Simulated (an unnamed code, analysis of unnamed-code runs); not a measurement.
**Li9S3N (Pm-3m): V_S (site 2), q = +1**

How does the lattice of Li9S3N (Pm-3m) respond to V_S (site 2) at charge +1, and which states lie at the filling edge? The model is a cell of 104 host atoms with 1 S taken out.

Method: plane-wave PAW DFT, PBEsol; relaxation and single points of a defect supercell at fixed charge in a uniform background, in the unnamed code.

### Step 1. Starting point

The cell holds 103 atoms: 72 Li, 23 S and 8 N. Cell: a = 10.909 Å, b = 10.909 Å, c = 10.909 Å, α = 90.0°, β = 90.0°, γ = 90.0°. It derives from Li9S3N (space group Pm-3m). Nearest the centre at fractional (0.250, 0.250, 0.500): Li3 at 2.48 Å, Li19 at 2.48 Å, Li8 at 2.48 Å, Li1 at 2.48 Å, Li15 at 2.48 Å, Li18 at 2.48 Å, Li17 at 2.48 Å, Li9 at 2.48 Å. The cell carries charge +1.

Known beforehand: the electronic dielectric constant, 4.54, and the static one, 11.18, from a response run on this crystal (DFPT, PBEsol) at that run's own cell.

The cell's shortest repeat is 10.9 Å.

The total moment is held at 1 μB.

### Step 2. Geometry, PBEsol

Random displacements of about 0.03 Å break the site symmetry at the start, so that the relaxation can reach a distorted minimum if there is one. Forces are taken at the zone centre alone. The cell holds 1 electron fewer than the neutral one, with a uniform background that keeps it neutral on the whole. The electron count is odd, so at least one spin is unpaired; this run locks the moment at 1 μB.

File qp1_M1.relax_smeared/input.yaml:

```yaml
crystal:
  lattice:
    - [5.45472802, 0.0, 0.0]
    - [0.0, 5.45472802, 0.0]
    - [0.0, 0.0, 5.45472802]
  atoms:
    - { symbol: Li, position: [0.78303726, 0.21696274, 0.78303726] }
    - { symbol: Li, position: [0.21696274, 0.21696274, 0.21696274] }
    - { symbol: Li, position: [0.78303726, 0.78303726, 0.78303726] }
    - { symbol: Li, position: [0.21696274, 0.78303726, 0.21696274] }
    - { symbol: Li, position: [0.78303726, 0.21696274, 0.21696274] }
    - { symbol: Li, position: [0.78303726, 0.78303726, 0.21696274] }
    - { symbol: Li, position: [0.5, 0.5, 0.5] }
    - { symbol: Li, position: [0.21696274, 0.78303726, 0.78303726] }
    - { symbol: Li, position: [0.21696274, 0.21696274, 0.78303726] }
    - { symbol: S, position: [0.5, 0.5, 0.0] }
    - { symbol: S, position: [0.0, 0.5, 0.5] }
    - { symbol: S, position: [0.5, 0.0, 0.5] }
    - { symbol: "N", position: [0.0, 0.0, 0.0] }
  supercell: [2, 2, 2]
  defects: [{ vacancy: 22 }]
total_charge: 1
basis:
  ecutwfc: 420
  xc_grid: 2
hamiltonian:
  xc: pbesol
kpoints:
  mp_grid: { grid: [1, 1, 1] }
magnetization:
  spin_polarized: true
  initial_magnetization: 1
  spin_locking: { lock_magnetization: hard }
scf:
  occupations: { method: fermi_dirac, width: 0.01 }
  max_iter: 100
output:
  forces: true
  charged_corrections: { epsilon: 4.54, static_epsilon: 11.18 }
relax:
  f_tol: 0.01
  max_steps: 80
  random_displacement: { amplitude: 0.03, seed: 7 }
checkpoint:
  write: "../qp1_M1.relax_smeared.run"
  compress: false
  write_wavefunctions: true
  write_every: 100000
```

Run with:

```console
$ dft run input.yaml --threads 4 --pin off --max-ram 7536MiB --backend cpu --events-out ev --progress --plain --runs-dir out
```

Numbers of over 12 decimals in the logs are rounded to 6 here.

The program printed:

```text
[... repeated set-up lines and file paths are left out, and long positions are rounded to six places ...]
Engine: dft, aarch64-unknown-linux-gnu
Pseudopotentials: kind: paw
Pseudopotential: Li, paw, valence charge 3, recommended cutoff 420 eV (normal), Li.paw
Pseudopotential: S, paw, valence charge 6, recommended cutoff 420 eV (normal), S.paw
Pseudopotential: N, paw, valence charge 5, recommended cutoff 420 eV (normal), N.paw
Functional definition: PBEsol
  exchange = pbesol_x
  correlation = pbesol_c
Crystal: 103 atoms, lattice volume = 1298.402 Å³
Basis set: ecut = 420 eV, 25413 PW (Γ), exchange–correlation on 150×150×150 points (8 copies of the dense FFT grid, shifted against one another)
Bands: 300, of which v1, the nominal top of the filled ones, is band 197 counted from 1 (196 counted from 0)
Symmetry: 1 space group operations
k-points: 1
Non-local potential: Li, projectors of the file, l = 0: 3, l = 1: 2, l = 2: 1
Non-local potential: S, projectors of the file, l = 0: 2, l = 1: 2, l = 2: 2
Non-local potential: N, projectors of the file, l = 0: 2, l = 1: 2, l = 2: 1
PAW form: soft (Blöchl's): semilocal exchange-correlation on the pseudo side does not see the compensation charge
PAW frozen core: S, regenerated for the run's functional, and the local potential with it (the file was generated under x = pbe(κ = 0.804, μ = 0.219515), c = pbe(β = 0.066725))
PAW frozen core: N, regenerated for the run's functional, and the local potential with it (the file was generated under x = pbe(κ = 0.804, μ = 0.219515), c = pbe(β = 0.066725))
PAW one-centre angular grid: Li, 110 points (default); XC on 64 Gauss nodes
PAW one-centre angular grid: S, 110 points (default); XC on 64 Gauss nodes
PAW one-centre angular grid: N, 110 points (default); XC on 64 Gauss nodes
Initial density: superposition of atomic densities (chi_scale 0.1, normalization cell, long waves kept (reshape's long-wave potential 0.25 eV rms))
Starting moments: Σ|m| = 1 μB on 103 of 103 sites
Initial wavefunctions: pseudopotential atomic-orbital guess
Functional: x = pbesol(κ = 0.804, μ = 0.123457), c = pbesol(β = 0.046)
SCF iter   1: F=—  HF=-38121.049239 eV  |F-HF|=—  |Δ(HF+E_count)|=         —  Δρ=2.18e-2 (↑2.05e-2 ↓2.18e-2)  dr2=5.11e1  dr2_m=3.55e-2  M=1.000 μB ∫|m|=1.005 μB  β_m=0.30  ethr=3.10e-3  ⟨swp⟩=6.0  Hψ=2598  notcnv=0  defer=164
preconditioner: auto → Resta (q_TF=auto, 2.236 Å⁻¹)  ε∞=3.4  [insulator: Δε(μ)=1.035 eV  Ē_g=10.560 eV  σ=0.010 eV  W_gap=1.00  n_scr=250 (ndim 8)  ℏωp=16.3 eV  f_vac=0.000  D(μ)=0.00/eV (n_scr^D=0)  ε∞_Penn≈3.4]
spin=Collinear: Resta preconditioning applied to the charge; magnetization (m = ρ↑ − ρ↓) channel mixes plain (no charge-response kernel on spin).
SCF iter   2: F=—  HF=-38110.931391 eV  |F-HF|=—  |Δ(HF+E_count)|=    1.01e1  Δρ=1.30e-2 (↑1.20e-2 ↓1.30e-2)  dr2=1.51e1  dr2_m=1.94e-2  M=1.000 μB ∫|m|=1.010 μB  β_m=0.43  ethr=3.10e-3  ⟨swp⟩=2.0  Hψ=952  notcnv=0  defer=194
SCF iter   3: F=—  HF=-38107.205782 eV  |F-HF|=—  |Δ(HF+E_count)|=    3.73e0  Δρ=6.70e-3 (↑6.34e-3 ↓6.70e-3)  dr2=3.17e0  dr2_m=4.10e-3  M=1.000 μB ∫|m|=1.027 μB  β_m=0.62  ethr=3.10e-3  ⟨swp⟩=2.0  Hψ=596  notcnv=0  defer=194
SCF iter   4: F=—  HF=-38106.353518 eV  |F-HF|=—  |Δ(HF+E_count)|=   8.52e-1  Δρ=1.04e-3 (↑1.03e-3 ↓1.04e-3)  dr2=6.71e-2  dr2_m=8.11e-5  M=1.000 μB ∫|m|=1.053 μB  β_m=0.73  ethr=8.08e-4  ⟨swp⟩=2.0  Hψ=752  notcnv=0  defer=194
SCF iter   5: F=—  HF=-38106.369942 eV  |F-HF|=—  |Δ(HF+E_count)|=   1.64e-2  Δρ=4.73e-4 (↑4.59e-4 ↓4.73e-4)  dr2=1.22e-2  dr2_m=9.97e-6  M=1.000 μB ∫|m|=1.055 μB  β_m=0.78  ethr=1.71e-5  ⟨swp⟩=2.0  Hψ=622  notcnv=0  defer=194
SCF iter   6: F=—  HF=-38106.372774 eV  |F-HF|=—  |Δ(HF+E_count)|=   2.83e-3  Δρ=3.78e-4 (↑3.69e-4 ↓3.78e-4)  dr2=8.99e-3  dr2_m=1.36e-6  M=1.000 μB ∫|m|=1.055 μB  β_m=0.63  ethr=3.10e-6  ⟨swp⟩=2.0  Hψ=622  notcnv=0  defer=194
SCF iter   7: F=—  HF=-38106.371542 eV  |F-HF|=—  |Δ(HF+E_count)|=   1.23e-3  Δρ=4.62e-5 (↑4.62e-5 ↓4.57e-5)  dr2=1.18e-4  dr2_m=2.74e-7  M=1.000 μB ∫|m|=1.055 μB  β_m=0.82  ethr=2.29e-6  ⟨swp⟩=2.0  Hψ=620  notcnv=0  defer=194
SCF iter   8: F=—  HF=-38106.370690 eV  |F-HF|=—  |Δ(HF+E_count)|=   8.52e-4  Δρ=1.86e-5 (↑1.78e-5 ↓1.86e-5)  dr2=2.97e-5  dr2_m=1.33e-8  M=1.000 μB ∫|m|=1.055 μB  β_m=0.74  ethr=3.00e-8  ⟨swp⟩=2.0  Hψ=797  notcnv=0  defer=194
SCF iter   9: F=—  HF=-38106.370686 eV  |F-HF|=—  |Δ(HF+E_count)|=   3.65e-6  Δρ=8.82e-6 (↑8.55e-6 ↓8.82e-6)  dr2=5.75e-6  dr2_m=3.68e-9  M=1.000 μB ∫|m|=1.055 μB  β_m=0.65  ethr=7.55e-9  ⟨swp⟩=2.0  Hψ=603  notcnv=0  defer=194
SCF iter  10: F=-38106.370685 eV  HF=-38106.370685 eV  |F-HF|=3.73e-8  |Δ(HF+E_count)|=   1.00e-6  Δρ=2.42e-6 (↑2.42e-6 ↓2.37e-6)  dr2=3.26e-7  dr2_m=1.30e-9  M=1.000 μB ∫|m|=1.055 μB  ethr=6.36e-10  ⟨swp⟩=3.0  Hψ=1200  notcnv=0
SCF 1 converged in 10 iterations: F = -38106.370685 eV  dr2 = 3.26e-7
  greatest PAW one-centre occupation: 1.000 electrons in one spin orbital (limit 2), on the Li atom at site 92 (counted from 0), in its partial waves of l = 0
relax step   1: F+E_penalty+E_count = -38106.37068539 eV  Δ(F+E_penalty+E_count) = +0.000e0 eV  max|allowed force component| = 6.427e-1 eV/Å  Δτ_max = 0.0000 Å  (10 SCF iters, dr2 threshold 2.50e-6 eV, accepted)
[... the SCF cycles and remarks between the steps are left out from here to the last step ...]
relax step   2: F+E_penalty+E_count = -38106.93982167 eV  Δ(F+E_penalty+E_count) = -5.691e-1 eV  max|allowed force component| = 2.426e-1 eV/Å  Δτ_max = 0.1949 Å  (7 SCF iters, dr2 threshold 2.58e-5 eV, accepted)
relax step   3: F+E_penalty+E_count = -38107.01818275 eV  Δ(F+E_penalty+E_count) = -7.836e-2 eV  max|allowed force component| = 1.523e-2 eV/Å  Δτ_max = 0.0415 Å  (7 SCF iters, dr2 threshold 3.68e-6 eV, accepted)
SCF iter   1: F=—  HF=-38107.019859 eV  |F-HF|=—  |Δ(HF+E_count)|=         —  Δρ=1.22e-4 (↑1.08e-4 ↓1.22e-4)  dr2=7.98e-4  dr2_m=1.28e-6  M=1.000 μB ∫|m|=1.054 μB  β_m=0.30  ethr=3.41e-6  ⟨swp⟩=5.0  Hψ=1467  notcnv=0  defer=197
SCF iter   2: F=—  HF=-38107.019794 eV  |F-HF|=—  |Δ(HF+E_count)|=   6.54e-5  Δρ=8.45e-5 (↑7.43e-5 ↓8.45e-5)  dr2=3.24e-4  dr2_m=6.71e-7  M=1.000 μB ∫|m|=1.054 μB  β_m=0.56  ethr=2.03e-7  ⟨swp⟩=1.0  Hψ=690  notcnv=0  defer=197
SCF iter   3: F=—  HF=-38107.019774 eV  |F-HF|=—  |Δ(HF+E_count)|=   2.00e-5  Δρ=2.69e-5 (↑2.54e-5 ↓2.69e-5)  dr2=3.87e-5  dr2_m=3.57e-8  M=1.000 μB ∫|m|=1.054 μB  β_m=0.53  ethr=8.25e-8  ⟨swp⟩=2.0  Hψ=590  notcnv=0  defer=197
SCF iter   4: F=—  HF=-38107.018851 eV  |F-HF|=—  |Δ(HF+E_count)|=   9.23e-4  Δρ=7.22e-6 (↑6.80e-6 ↓7.22e-6)  dr2=3.11e-6  dr2_m=3.71e-9  M=1.000 μB ∫|m|=1.054 μB  β_m=0.63  ethr=9.86e-9  ⟨swp⟩=2.0  Hψ=604  notcnv=0  defer=197
SCF iter   5: F=—  HF=-38107.018851 eV  |F-HF|=—  |Δ(HF+E_count)|=   1.15e-7  Δρ=1.85e-6 (↑1.75e-6 ↓1.85e-6)  dr2=1.54e-7  dr2_m=3.52e-10  M=1.000 μB ∫|m|=1.054 μB  β_m=0.80  ethr=7.92e-10  ⟨swp⟩=2.0  Hψ=689  notcnv=0  defer=197
SCF iter   6: F=-38107.018851 eV  HF=-38107.018851 eV  |F-HF|=5.10e-8  |Δ(HF+E_count)|=   7.85e-8  Δρ=1.06e-6 (↑1.06e-6 ↓1.05e-6)  dr2=6.93e-8  dr2_m=4.31e-11  M=1.000 μB ∫|m|=1.054 μB  ethr=2.54e-11  ⟨swp⟩=3.0  Hψ=1394  notcnv=0
SCF 4 converged in 6 iterations: F = -38107.018851 eV  dr2 = 6.93e-8
relax step   4: F+E_penalty+E_count = -38107.01885119 eV  Δ(F+E_penalty+E_count) = -6.684e-4 eV  max|allowed force component| = 1.154e-3 eV/Å  Δτ_max = 0.0079 Å  (6 SCF iters, accepted)
NSCF: frozen V_eff on 1 k-points
the band table was solved once a step of the walk had ended and its energy, with any forces and stress, was formed, with the checks that follow a solve (2589 applications of the Hamiltonian). They found nothing against the state; [...]
SCF converged after 6 iterations
Stability checked in part: among states of this total moment the steps that led to this state did not find it unstable. No probe was made; neither looks for a lower state of another moment (fixed_total_moment; see scf.lower_state_search)
Magnetization: 1.0000 μB (197.0000 up, 196.0000 down)
Absolute magnetization: 1.0541 μB (∫|ρ↑−ρ↓|, with the PAW one-centre terms)
Spin contamination: 0.0039 ħ² per cell (⟨S²⟩ above its minimum at these occupations)
Per-site moments (μB) at R_I (Å): [(0.00778273, 0.830466), (4.035006981075126e-5, 0.837801), (0.00778473, 0.830491), [... 100 left out ...]
Free energy (F): -38107.018851 eV
Harris-Foulkes:  -38107.018851 eV  (|F-HF|=5.10e-8)
Internal energy: -38107.018851 eV  (E = F + TS)
E sigma→0 (E₀):  -38107.018851 eV
Fermi energy:    4.731063 (↑ 5.148728, ↓ 4.345561) eV
--- Per-component energies (eV) ---
  E_band       = -5985.531456
  E_kinetic    = 5137.879163
  E_local      = -13082.635753  (includes V_loc(G=0)·N_el)
  E_nonlocal   = -1364.654648
  E_hartree    = 4049.579779
  E_xc         = -3495.138802
  E_vxc        = -3668.208231  (∫ρ·V_xc dr)
  E_paw        = -15826.334469  (= ΣΔE_a)
  E_vpaw       = -1107.069189  (= ΣTr[D̂ρ^β])
  E_aug_tail   = 0.002201  (compensation charges beyond the density's cutoff)
  E_ewald      = -13527.365948
  E_core_change = 1.649625  (= ΣΔE_core)
  E_smearing   = -0.000000  (= −TS)
  E_closure    = -0.000000  (closes the sum)
  E_deformation_potential = 13.865242  (in the stress; not in F)
  Σ components = -38107.018851   (vs F -38107.018851, Δ=0.00e0)
--- Forces (eV/Å), atoms counted from 1 ---
  atom   1  Li    -0.00021875     0.00037270    -0.00013383
  atom   2  Li    -0.00004544    -0.00027475    -0.00010952
  atom   3  Li    -0.00029241    -0.00021576    -0.00024349
  [... 3 atoms left out ...]
  atom   7  Li     0.00022804     0.00011352     0.00086344
  atom   8  Li    -0.00019285     0.00004015    -0.00115411
  atom   9  Li    -0.00003205     0.00000994    -0.00075281
  [... 5 atoms left out ...]
  atom  15  Li     0.00013556     0.00012753     0.00040737
  [... 1 atom left out ...]
  atom  17  Li     0.00026843     0.00005363     0.00052925
  atom  18  Li    -0.00016559     0.00016467     0.00076983
  atom  19  Li    -0.00038837    -0.00017156     0.00070983
  atom  20  Li     0.00021871    -0.00013645    -0.00062189
  [... 83 atoms left out ...]
  max |Σ_I F_I| component: 2.18e-5 eV/Å
--- Charged-cell corrections in eV (Makov–Payne, q = +1.000 e, ε = 11.180) ---
  F (periodic)     = -38107.018851  (uncorrected; the corrections below are reported, never added to it)
  E_corr1          = +0.167487  (monopole, q²α_M/2εL)
  F Makov-Payne    = -38106.851364  (F + E_corr1; no measured alignment; for a localised charge, not one spread in a band: unchecked)
  no potential alignment in this run, which stands beside a crystal: run the host's input off dft write-host-input, and read the two finished runs by dft place-levels (neither reads a slab, a wire or a sheet, whose cell leaves a vacuum)
--- Band table (eV) ---
  k-point 0 ↑: bands = ["-41.6980", "-41.6979", "-41.6979", "-41.6978", [... 292 left out ...] "11.0538", "11.2130", "11.2263", "11.2406"]
  k-point 0 ↓: bands = ["-41.6966", "-41.6965", "-41.6965", "-41.6964", [... 292 left out ...] "11.1659", "11.2161", "11.2298", "11.2492"]
--- Relaxed structure (4 steps of the walk, 4 accepted, 0 SCFs on fresh bases) ---
  F+E_penalty+E_count = -38107.01885119 eV   max|allowed force component| = 1.154e-3 eV/Å
  atoms:
    - { symbol: Li, position: [0.397483, 0.102555, 0.385035] }
    - { symbol: Li, position: [0.107317, 0.107020, 0.107563] }
    - { symbol: Li, position: [0.397497, 0.397209, 0.385047] }
    [... 3 atoms left out ...]
    - { symbol: Li, position: [0.250184, 0.249877, 0.232514] }
    - { symbol: Li, position: [0.102956, 0.397175, 0.385127] }
    - { symbol: Li, position: [0.102927, 0.102587, 0.385106] }
    [... 5 atoms left out ...]
    - { symbol: Li, position: [0.102858, 0.102568, 0.614876] }
    [... 1 atom left out ...]
    - { symbol: Li, position: [0.102850, 0.397180, 0.614883] }
    - { symbol: Li, position: [0.397501, 0.102608, 0.614819] }
    - { symbol: Li, position: [0.397515, 0.397178, 0.614828] }
    - { symbol: Li, position: [0.250165, 0.249899, 0.767375] }
    [... 83 atoms left out ...]
```

Elapsed: 78 s, on 4 threads of Arm Neoverse V1, shared host; peak memory 2.3 GiB.

Relaxation path:

```csv
step,energy less that of the first step (eV),largest force component (eV/Å)
1,0.0000,0.6427
2,-0.5691,0.2426
3,-0.6475,0.0152
4,-0.6482,0.0012
```

The atoms that moved most (Å, from the sites as typed, ahead of the random displacement, the mean shift of all atoms taken out):

```csv
atom,dx,dy,dz,length
Li7,0.000,0.000,-0.190,0.190
Li20,0.000,0.000,0.190,0.190
Li15,-0.063,-0.063,0.070,0.114
Li17,-0.064,0.063,0.070,0.114
Li1,0.063,-0.063,-0.070,0.114
Li3,0.063,0.063,-0.070,0.114
Li19,0.063,0.063,0.070,0.113
Li18,0.063,-0.063,0.070,0.113
```

The largest force component ends at 0.0012 eV/Å, within the tolerance of 0.01 eV/Å. The energy fell by 0.65 eV, counted from the randomly displaced start.

The atoms nearest to the centre after the run:

```csv
atom,distance (Å)
Li8,2.593
Li17,2.593
Li9,2.595
Li15,2.595
Li19,2.596
Li3,2.596
Li18,2.597
Li1,2.598
```

(Continued in part 2 of 2.)

[Logs are printed without paths, hosts, clocks, repeated set-up lines and the standing remarks that a program may print on its own settings, such as how far it seeks lower states.]

[Hosts, paths, dates, database ids (printed as entryN), source tags and the programs' standing remarks are cut or masked in the printed files.]

[A defect's name tells the site on which it was built; relaxed atoms can leave that site.]

[For some hosts the program warned that the k-mesh of the response run may be too coarse for force constants and the static dielectric constant; such warnings are not shown here.]
